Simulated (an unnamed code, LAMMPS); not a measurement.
# Settings and their price: amorphous polycarbonate of ethylene (as short chains C26O24H38) at 300 K (176 atoms)

Density of this cell: 1.51 g/cm³. The cell holds 176 atoms: 52 C, 48 O and 76 H. Its edges and angles: a = 11.729 Å, b = 11.729 Å, c = 11.729 Å, α = 90.0°, β = 90.0°, γ = 90.0°. 2 polycarbonate of ethylene chains of 8 units with methyl end groups placed at random, at 1.51 g/cm³; overlaps pushed apart, then 20 ps at 800 K with MMFF94 bonds, angles, torsions, charges and radii (Halgren, J. Comput. Chem. 17, 490 (1996)) in harmonic and 12-6 forms. Snapshot after 30 ps at 300 K and fixed volume.

Geometry: as in the input.

Reference run: Kohn-Sham DFT, PBE+D3(BJ), PAW (set soft_2), plane waves (unnamed code), cutoff 420 eV, Γ point, fixed occupations.

- r.m.s. force component: 0.9414 eV/Å
- pressure: 2.691 GPa
- gap (highest filled to lowest empty level): 5.158 eV
- SCF cycles: 10
- time: 15 s on 4 threads of Intel Xeon 6975P-C (Granite Rapids), shared host

Q: Estimate how much each variant changes the results, and its time and memory.
- spin polarised
- cutoff 600 eV
- support functions low
- functional HSE06+D3(BJ)

Each row is set against the plane-wave reference (Kohn-Sham DFT, PBE+D3(BJ), PAW (set soft_2), plane waves; r.m.s. force component 0.941 eV/Å). Energies are set beside the reference only for runs with its functional, potentials and electron count. The program adds a Pulay correction for the finite basis to its stress, so pressure follows the cutoff otherwise than in a code without one. Times are for 4 threads of Intel Xeon 6975P-C (Granite Rapids), shared host. The reference's time includes ELF and grids, which some other runs skip.

```csv
run,"Δ force, r.m.s. (meV/Å)",share of r.m.s. force (%),Δ energy (meV/atom),Δ pressure (GPa),Δ gap (eV),cycles,time,host memory (GiB)
reference,-,-,-,-,-,10,15 s,2.3
spin polarised §,0.013,0.0014,0,0,0,13,18 s,2.6
cutoff 600 eV,5.18,0.550,-3.90,-0.0306,-2.0e-4,10,22 s,3.6
support functions low,6.26,0.665,-4.90,-0.0371,-3.0e-4,13,1.9 min,4.0
functional HSE06+D3(BJ),347,36.8,-,-4.11,1.90,19,3.7 min,5.8
```

§ No starting moments were typed, so this run doesn't test for magnetism.

The change to functional HSE06+D3(BJ) moves the forces by 347 meV/Å r.m.s. (37 %). Left aside here: spin polarised (0.013 meV/Å). Among numerical settings the force difference runs from 5.2 meV/Å (cutoff 600 eV) to 6.3 meV/Å (support functions low). At 176 atoms the run with support functions low takes roughly 7.8 times the time of plane waves (whose run also made extra analyses, so the like-for-like ratio is larger), in 13 SCF cycles against 10. Differences between support functions and plane waves include what basis error the plane-wave run still has. The gap changes by +1.90 eV with HSE06 (besides, the parameters of the dispersion term change with the functional). 

[Logs are printed without paths, hosts, clocks, repeated set-up lines and the standing remarks that a program may print on its own settings, such as how far it seeks lower states.]

[Hosts, paths, dates, database ids (printed as entryN), source tags and the programs' standing remarks are cut or masked in the printed files.]

[The MMFF94 radii named for the starting cell were scaled by 0.96; in molecules described by MMFF94, hydrogen bound to N, O or S took a small fixed 12-6 site in their place.]
